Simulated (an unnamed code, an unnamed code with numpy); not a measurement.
# GaN: band edges, effective masses and transport, part 2 of 2

How do electrons and holes move in GaN? Find the band edges, their curvature and the transport coefficients against doping.

unnamed code; DFT LDA, scalar-relativistic, plane waves, PAW; PAW set soft_1.

So far, gap on the ground-state mesh (eV): step 2 (a first look on a coarse mesh) 1.74; step 3 (relaxing cell and atoms, k-mesh 10×10×10, smearing width 0.02 eV) 1.96. The relaxed cell has a = 4.455 Å (conventional setting).

## (6) Effective masses

The curvature is taken from levels at small steps around each extremum, in 13 directions and at two step lengths.

input.yaml reads:

```yaml
crystal:
  lattice:
    - [0.0, 2.2276025141, 2.2276025141]
    - [2.2276025141, 0.0, 2.2276025141]
    - [2.2276025141, 2.2276025141, 0.0]
  atoms:
    - { symbol: Ga, position: [0.0, 0.0, 0.0] }
    - { symbol: "N", position: [0.25, 0.25, 0.25] }
kpoints:
  mp_grid: { grid: [10, 10, 10] }
hamiltonian:
  xc: lda
  pseudopotentials: { kind: paw, paw: { folder: soft_1 }, xc_functional: pbe }
scf:
  occupations: { method: gaussian, width: 0.01 }
  n_extra_bands: 8
output:
  eigenvalues: true
  eigenstates:
    kpoints:
      - [0.0, 0.0, 0.0]
      - [0.0, 0.002836272, 0.002836272]
      - [0.002836272, 0.0, 0.002836272]
      - [0.002836272, 0.002836272, 0.0]
      - [0.002005547, 0.002005547, 0.004011094]
      - [-0.002005547, 0.002005547, 0.0]
      - [0.002005547, 0.004011094, 0.002005547]
      - [-0.002005547, 0.0, 0.002005547]
      [... 98 more points cut here ...]
checkpoint:
  read: start.run
  write: ck
  compress: false
  write_wavefunctions: false
  write_every: 100000
```

The run is started by

```sh
$ dft run input.yaml --threads 4 --pin off --max-ram 10240MiB --backend cpu --events-out ev --progress --plain --runs-dir out
```

Numbers of over 12 decimals in the logs are rounded to 6 here.

Output:

```text
[...]
Crystal: 2 atoms, lattice volume = 22.108 Å³
Basis set: ecut = 420 eV, 411 PW (Γ)
Bands: 17, of which v1, the nominal top of the filled ones, is band 9 counted from 1 (8 counted from 0)
Symmetry: 24 space group operations
[...]
k-points: 47 of 1000 (time reversal used)
[...]
SCF iter   6: F=-4082.087778 eV  HF=-4082.087778 eV  |F-HF|=9.09e-13  |Δ(HF+E_count)|=  4.55e-13  Δρ=7.17e-10  dr2=3.11e-17  ethr=1.00e-12  ⟨swp⟩=1.0  Hψ=1786  notcnv=0
SCF 1 converged in 6 iterations: F = -4082.087778 eV  dr2 = 3.11e-17
[...]
SCF converged after 6 iterations
Free energy (F): -4082.087778 eV
[...]
Internal energy: -4082.087778 eV  (E = F + TS)
E sigma→0 (E₀):  -4082.087778 eV
Fermi energy:    10.786179 eV
[...]
--- Band table (eV; the first three rows and the last of 47) ---
  k-point 0: bands = [... 5 lower, -3.4683, 9.8055, 9.8055, 9.8055, 11.7668, 20.1474, 20.1474, 20.1474, ... 4 higher]
  k-point 1: bands = [... 5 lower, -3.4698, 8.7244, 9.6920, 9.6920, 12.5799, 19.6436, 20.3182, 20.3182, ... 4 higher]
  k-point 2: bands = [... 5 lower, -3.4687, 6.8628, 9.4143, 9.4143, 13.6387, 18.8623, 20.5904, 20.5904, ... 4 higher]
  k-point 46: bands = [... 5 lower, -1.3030, 3.8369, 6.0209, 6.0263, 15.6019, 18.1657, 20.6834, 20.9635, ... 4 higher]
```

Run time: 1.4 s. Hardware: 4 threads of Arm Neoverse V1, shared host; peak memory 0.28 GiB.

This step gave:

| Quantity | Value |
| --- | --- |
| gap | 1.961 eV |
| least direct gap at the extrema | 1.961 eV |

Principal masses from central differences at 0.008 and 0.03 1/Å; none where several bands meet, where no mass tensor could be fitted or where the gap at the point is too small for a parabola. Band extrema:

| band | point | k1 | k2 | k3 | valleys in the zone | degeneracy | E - E_VBM (eV) | direct gap there (eV) | m1 (m_e) | m2 (m_e) | m3 (m_e) | DOS mass of one valley (m_e) | conductivity mass (m_e) | non-parabolicity (1/eV) |
| --- | --- | --- | --- | --- | --- | --- | --- | --- | --- | --- | --- | --- | --- | --- |
| conduction | Γ | 0 | 0 | 0 | 1 | 1 | 1.961 | 1.961 | 0.177 | 0.177 | 0.177 | 0.177 | 0.177 | - |
| valence | Γ | 0 | 0 | 0 | 1 | 3 | 0 | 1.961 | - | - | - | - | - | - |

Cartesian directions of the cell. Directional masses, by row:

| band | point | branch from the edge | offset from the edge (eV) | m along 100 (m_e) | m along 010 (m_e) | m along 001 (m_e) | m along 110 (m_e) | m along 101 (m_e) | m along 011 (m_e) | m along 111 (m_e) |
| --- | --- | --- | --- | --- | --- | --- | --- | --- | --- | --- |
| conduction | Γ | 1 | 0 | 0.177 | 0.177 | 0.177 | 0.177 | 0.177 | 0.177 | 0.177 |
| valence | Γ | 1 | 0 | 0.848 | 0.848 | 0.848 | 5.1 | 5.1 | 5.1 | 1.91 |
| valence | Γ | 2 | 0 | 0.848 | 0.848 | 0.848 | 0.848 | 0.848 | 0.848 | 1.91 |
| valence | Γ | 3 | 0 | 0.181 | 0.181 | 0.181 | 0.154 | 0.154 | 0.154 | 0.147 |

Band alignment, in eV, zero at the valence-band maximum:

|  | energy (eV) |
| --- | --- |
| conduction Γ | 1.96 |
| valence Γ | 0.00 |
| valence Γ | 0.00 |
| valence Γ | 0.00 |

The refined gap is 1.961 eV, within a few meV of the value on the ground-state mesh. The valence top is threefold here, which spin–orbit coupling would split.

## (7) Boltzmann transport at constant relaxation time

Boltzmann transport with one relaxation time: doping only moves the chemical potential, and τ drops out of the Seebeck and Hall coefficients.

This step: DFT LDA, scalar-relativistic, plane waves, PAW; PAW set soft_1 (unnamed code with numpy post-processing).

This step gave:

```
hole density-of-states mass at 300 K     : 2.69 m_e, all valleys
electron density-of-states mass at 300 K : 0.179 m_e, all valleys; rough where light
gap used                                 : 1.961 eV
```

Rigid bands, constant relaxation time; rows that the mesh does not resolve are left out; x, y and z agree. Transport, by row, the first 40 of 45 rows:

| T (K) | doping (cm^-3, + holes) | mu - E_VBM (eV) | S x (uV/K) | sigma/tau x (1/(Ω m s)) | kappa_e/tau x (W/(m K s)) | S² sigma/tau x (W/(m K² s)) | R_H, B along z (cm³/C) | Lorenz number (1e-8 V²/K²) | conductivity mass (m_e) | minority/majority carriers | mean S with tau ~ 1/DOS (uV/K) |
| --- | --- | --- | --- | --- | --- | --- | --- | --- | --- | --- | --- |
| 300 | -1.00e21 | 3.126 | -9.3 | 6.04e19 | 4.47e14 | 5.27e9 | -0.00618 | 2.47 | 0.467 | 3.40e-54 | -0.6 |
| 300 | -3.00e20 | 2.615 | -15.3 | 2.60e19 | 1.90e14 | 6.10e9 | -0.0207 | 2.43 | 0.325 | 4.30e-45 | -2.4 |
| 300 | -1.00e20 | 2.322 | -29.8 | 1.09e19 | 7.88e13 | 9.72e9 | -0.0623 | 2.4 | 0.258 | 1.10e-39 | -8.9 |
| 300 | -3.00e19 | 2.137 | -59.4 | 3.82e18 | 2.65e13 | 1.35e10 | -0.209 | 2.31 | 0.221 | 4.60e-36 | -32.5 |
| 300 | -3.00e18 | 1.986 | -188 | 4.40e17 | 2.57e12 | 1.55e10 | -2.08 | 1.95 | 0.192 | 1.60e-32 | -131.9 |
| 300 | -1.00e18 | 1.949 | -274.3 | 1.49e17 | 8.40e11 | 1.12e10 | -6.26 | 1.88 | 0.189 | 2.00e-31 | -213.6 |
| 300 | -1.00e17 | 1.886 | -468.6 | 1.50e16 | 8.30e10 | 3.29e9 | -62.6 | 1.85 | 0.188 | 2.30e-29 | -406.5 |
| 300 | 1.00e17 | 0.1813 | 837.5 | 3.12e15 | 1.67e10 | 2.19e9 | 66.2 | 1.79 | 0.904 | 2.40e-29 | 785.6 |
| 300 | 1.00e18 | 0.1217 | 639.2 | 3.12e16 | 1.67e11 | 1.27e10 | 6.62 | 1.79 | 0.904 | 2.40e-31 | 587.3 |
| 300 | 3.00e18 | 0.0931 | 544.6 | 9.35e16 | 5.01e11 | 2.77e10 | 2.2 | 1.79 | 0.904 | 2.60e-32 | 493 |
| 300 | 1.00e19 | 0.0615 | 441.2 | 3.12e17 | 1.67e12 | 6.08e10 | 0.659 | 1.79 | 0.903 | 2.30e-33 | 390.5 |
| 300 | 3.00e19 | 0.0317 | 347.4 | 9.40e17 | 5.04e12 | 1.13e11 | 0.218 | 1.79 | 0.899 | 2.40e-34 | 299.2 |
| 300 | 1.00e20 | -0.0043 | 246.5 | 3.16e18 | 1.71e13 | 1.92e11 | 0.0637 | 1.8 | 0.891 | 1.80e-35 | 205.5 |
| 300 | 3.00e20 | -0.046 | 158.4 | 9.61e18 | 5.43e13 | 2.41e11 | 0.0203 | 1.88 | 0.88 | 1.20e-36 | 128.3 |
| 300 | 1.00e21 | -0.1217 | 79.4 | 3.13e19 | 2.05e14 | 1.98e11 | 0.0058 | 2.18 | 0.9 | 1.90e-38 | 55.7 |
| 600 | -3.00e20 | 2.609 | -32.3 | 2.58e19 | 3.70e14 | 2.70e10 | -0.0208 | 2.39 | 0.327 | 1.40e-22 | -7 |
| 600 | -1.00e20 | 2.313 | -59.3 | 1.08e19 | 1.48e14 | 3.78e10 | -0.0626 | 2.29 | 0.262 | 1.30e-19 | -24.2 |
| 600 | -3.00e19 | 2.122 | -111.8 | 3.70e18 | 4.71e13 | 4.63e10 | -0.21 | 2.12 | 0.228 | 1.70e-17 | -67.1 |
| 600 | -1.00e19 | 2.017 | -182.2 | 1.32e18 | 1.56e13 | 4.38e10 | -0.629 | 1.97 | 0.213 | 3.80e-16 | -124 |
| 600 | -3.00e18 | 1.936 | -275.5 | 4.08e17 | 4.62e12 | 3.10e10 | -2.1 | 1.89 | 0.207 | 6.20e-15 | -211.9 |
| 600 | -1.00e18 | 1.873 | -366.9 | 1.37e17 | 1.53e12 | 1.85e10 | -6.29 | 1.86 | 0.205 | 6.20e-14 | -301.7 |
| 600 | -1.00e17 | 1.752 | -563.8 | 1.38e16 | 1.53e11 | 4.39e9 | -62.9 | 1.84 | 0.204 | 6.50e-12 | -497.8 |
| 600 | 1.00e17 | 0.4201 | 918.4 | 3.13e15 | 3.29e10 | 2.64e9 | 60 | 1.75 | 0.901 | 6.60e-12 | 876.6 |
| 600 | 1.00e18 | 0.301 | 720 | 3.13e16 | 3.29e11 | 1.62e10 | 6 | 1.75 | 0.901 | 6.60e-14 | 678.3 |
| 600 | 3.00e18 | 0.2441 | 625.4 | 9.38e16 | 9.87e11 | 3.67e10 | 2 | 1.75 | 0.901 | 7.30e-15 | 583.7 |
| 600 | 1.00e19 | 0.1815 | 521.7 | 3.13e17 | 3.29e12 | 8.51e10 | 0.6 | 1.76 | 0.901 | 6.50e-16 | 480.2 |
| 600 | 3.00e19 | 0.1237 | 427.3 | 9.38e17 | 9.91e12 | 1.71e11 | 0.2 | 1.76 | 0.901 | 7.10e-17 | 386.2 |
| 600 | 1.00e20 | 0.058 | 324.6 | 3.13e18 | 3.34e13 | 3.29e11 | 0.0595 | 1.78 | 0.901 | 6.00e-18 | 284.7 |
| 600 | 3.00e20 | -0.0088 | 233 | 9.36e18 | 1.03e14 | 5.08e11 | 0.0195 | 1.83 | 0.904 | 5.50e-19 | 195.6 |
| 600 | 1.00e21 | -0.105 | 141.3 | 3.07e19 | 3.67e14 | 6.12e11 | 0.00566 | 2 | 0.919 | 2.50e-20 | 107.9 |
| 900 | -3.00e20 | 2.6 | -48.8 | 2.55e19 | 5.36e14 | 6.06e10 | -0.0209 | 2.34 | 0.332 | 5.90e-15 | -12.4 |
| 900 | -1.00e20 | 2.299 | -86.9 | 1.05e19 | 2.06e14 | 7.91e10 | -0.063 | 2.18 | 0.269 | 8.50e-13 | -41.1 |
| 900 | -3.00e19 | 2.096 | -154 | 3.55e18 | 6.43e13 | 8.43e10 | -0.211 | 2.01 | 0.238 | 3.90e-11 | -99.4 |
| 900 | -1.00e19 | 1.973 | -233.6 | 1.25e18 | 2.14e13 | 6.80e10 | -0.633 | 1.91 | 0.226 | 5.70e-10 | -171.4 |
| 900 | -3.00e18 | 1.865 | -331.3 | 3.82e17 | 6.41e12 | 4.19e10 | -2.11 | 1.87 | 0.221 | 7.60e-9 | -265.7 |
| 900 | -1.00e18 | 1.775 | -424.1 | 1.28e17 | 2.13e12 | 2.30e10 | -6.33 | 1.85 | 0.22 | 7.30e-8 | -357.5 |
| 900 | -1.00e17 | 1.595 | -621.7 | 1.28e16 | 2.13e11 | 4.97e9 | -63.3 | 1.85 | 0.219 | 7.50e-6 | -554.7 |
| 900 | 1.00e17 | 0.6791 | 968.4 | 3.06e15 | 4.98e10 | 2.87e9 | 57.3 | 1.81 | 0.92 | 7.50e-6 | 921.1 |
| 900 | 1.00e18 | 0.5005 | 770 | 3.06e16 | 4.92e11 | 1.82e10 | 5.73 | 1.78 | 0.92 | 7.50e-8 | 727.3 |
| 900 | 3.00e18 | 0.4152 | 675.4 | 9.18e16 | 1.48e12 | 4.19e10 | 1.91 | 1.79 | 0.92 | 8.30e-9 | 632.7 |

Mean of the diagonal. Seebeck coefficient against p-type doping:

| p-type doping (cm^-3) | 300 K (μV/K) | 600 K (μV/K) | 900 K (μV/K) |
| --- | --- | --- | --- |
| 1.0e17 | 838 | 918 | 968 |
| 1.0e18 | 639 | 720 | 770 |
| 3.0e18 | 545 | 625 | 675 |
| 1.0e19 | 441 | 522 | 572 |
| 3.0e19 | 347 | 427 | 477 |
| 1.0e20 | 246 | 325 | 374 |
| 3.0e20 | 158 | 233 | 282 |
| 1.0e21 | 79.4 | 141 | 185 |

Density of states against energy, zero at the valence-band maximum; read off at these points:

energy (eV), density of states (states/eV/cell) and a bar:
```
    -1.40       1.26 ###########################
    -1.20       1.29 ############################
    -1.04       1.38 ##############################
    -1.00       1.19 ##########################
    -0.80       0.81 #################
    -0.60       0.70 ###############
    -0.40       0.49 ###########
    -0.20       0.33 #######
     0.00       0.02 
     0.20       0.00 
     0.40       0.00 
     0.60       0.00 
     0.80       0.00 
     1.00       0.00 
     1.20       0.00 
     1.40       0.00 
     1.60       0.00 
     1.80       0.00 
     2.00       0.00 
     2.20       0.00 
     2.40       0.01 
     2.60       0.02 
     2.80       0.02 #
     3.00       0.04 #
     3.20       0.05 #
     3.40       0.10 ##
```

Settings: bands on 20×20×20 points, 1607 star functions (5 a point), sums on 120×120×120; no shift of the gap.

The thermal density-of-states mass of electrons, 0.18 mₑ, agrees with 0.18 mₑ from the curvature and the valley count.

## (8) Summary of results

| Item | Value |
| --- | --- |
| gap | 1.961 eV, direct |
| valence-band maximum | Γ |
| conduction-band minimum | Γ |
| electron masses (mₑ) | 0.177, 0.177, 0.177 |
| hole masses along [100], from the top branch down (mₑ) | 0.848, 0.848, 0.181 |
| hole masses along [111], from the top branch down (mₑ) | 1.91, 1.91, 0.147 |
| Seebeck coefficient at 300 K, p-type 1e19 cm⁻³ (x, y, z) | 441, 441, 441 µV/K |

In words: GaN has a direct gap of 1.96 eV at this level, from Γ to Γ, with conductivity masses of 0.18 mₑ (from the curvature) for electrons and 0.90 mₑ (thermal average) for holes. The conduction valley is nearly isotropic. The valence top is 3-fold degenerate, so holes have several branches whose masses depend on direction. Spin–orbit coupling, left out here, would split a branch off, which lowers the hole density of states and the p-type Seebeck coefficient. At 1e20 cm⁻³ and 300 K the power factor over τ is larger for holes, by a factor of 20; equal relaxation times are assumed, which favours heavy bands. In a two-band k·p picture mₑ/m* = 1 + E_P/E_g, which gives a Kane energy of 9 eV: the mass scales with the gap, so a level that opens the gap makes the electrons heavier. Between 1e17 and 1e18 cm⁻³ the Seebeck coefficient of holes falls by 198 µV/K, the (k/e) ln 10 = 198 µV/K a decade of a non-degenerate gas. Semilocal functionals usually give gaps that are too small, and light masses that are too light along with them. Spin–orbit coupling is left out, which can shift and split bands of the heavier elements. The PAW files were made for PBE, whichever functional acts on the valence electrons.

[Launcher and loader lines and one remark on files are left out of these logs.]

[Logs are printed without paths, hosts, clocks, repeated set-up lines and the standing remarks that a program may print on its own settings, such as how far it seeks lower states.]

[Hosts, paths, dates, database ids (printed as entryN), source tags and the programs' standing remarks are cut or masked in the printed files.]
